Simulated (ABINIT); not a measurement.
Two runs on K2NaYF6 (Fm-3m).

It takes space group Fm-3m (No. 225, cubic). The conventional cell has a = 8.917 Å, b = 8.917 Å, c = 8.917 Å, α = 90.00°, β = 90.00°, γ = 90.00°. Nearest to K lie 12 F at 3.15 Å. Nearest to Na lie 6 F at 2.28 Å. Y has 6 F at 2.18 Å nearest. Nearest to F lie 1 Y at 2.18 Å and 1 Na at 2.28 Å and 4 K at 3.15 Å. Farther neighbours and most contacts between anions are not listed.

```
K Na Y F
1.0
     0.00000    4.45829    4.45829
     4.45829    0.00000    4.45829
     4.45829    4.45829    0.00000
K Na Y F
2 1 1 6
Direct
  0.75000 0.75000 0.75000
  0.25000 0.25000 0.25000
  0.50000 0.50000 0.50000
  0.00000 0.00000 0.00000
  0.75560 0.24440 0.24440
  0.24440 0.24440 0.75560
  0.24440 0.75560 0.75560
  0.24440 0.75560 0.24440
  0.75560 0.24440 0.75560
  0.75560 0.75560 0.24440
```

The cell and positions are those that the Materials Project relaxed with its own functionals (PBE, PBE+U or r2SCAN), kept fixed.

The first (ABINIT, G0W0 on PBEsol, norm-conserving files, 2×2×2 mesh, 255 bands, screening to 130.6 eV, Godby-Needs plasmon pole) moved the gap on the mesh from 6.16 eV to 9.54 eV.

What gap does the second give (ABINIT, evGW0 on PBEsol, norm-conserving files, 2×2×2 mesh, 255 bands, screening to 130.6 eV, Godby-Needs plasmon pole, carried to self-consistency)?

10.05 eV, that is +0.51 eV from the first. Updating the levels in G widens the gap a little.

The 2×2×2 mesh is coarse for this cell, which bears on the long-range parts of exchange and screening.

The many-body steps are scalar-relativistic: spin-orbit coupling is not in them.

Measured cost of this study's runs, whether or not they are used above (ABINIT, PBEsol, K2NaYF6, 10 atoms, cutoff 38 Ha), on shared hosts:

| run | k-mesh | bands | screening cutoff | frequencies | hardware | runs | wall time |
| --- | --- | --- | --- | --- | --- | --- | --- |
| SCF | 4×4×4 | – | – | – | 4 MPI ranks of Arm Neoverse V2 | 1 | 96 s |
| states at fixed density | 2×2×2 | 279 | – | – | 3 MPI ranks of Arm Neoverse V2 | 1 | 3.4 min |
| screening | 2×2×2 | 255 | 4.8 Ha | plasmon pole | 4 MPI ranks of Arm Neoverse V2 | 1 | 2.2 min |
| G0W0 self-energy | 2×2×2 | 255 | 4.8 Ha | plasmon pole | 4 MPI ranks of Arm Neoverse V2 | 1 | 25 s |
| evGW0 self-energy, one cycle | 2×2×2 | 255 | 4.8 Ha | plasmon pole | 4 MPI ranks of Arm Neoverse V2 | 3 | 5.6 min each |

Each time is that of one step. Some steps read the files of earlier runs, which need not all be listed here.

[Paths, hosts, dates, memory and timing lines, banners, echoed tables and standing remarks are left out of the program output.]

[Logs are printed without paths, hosts, clocks, repeated set-up lines and the standing remarks that a program may print on its own settings, such as how far it seeks lower states.]

[Runs of the session that timed out or met a known fault of the program may be left out.]

[Hosts, paths, dates, database ids (printed as entryN), source tags and the programs' standing remarks are cut or masked in the printed files.]

[G0W0 gaps are taken among the corrected bands and points alone; a level outside them can change the order at an edge.]

[Where the unnamed code stands beside ABINIT at settings called matched, ABINIT's density can come from a denser mesh and the files from another edition; pairs whose starting gaps differed by over 0.03 eV were left out, so agreement reads better than it is.]
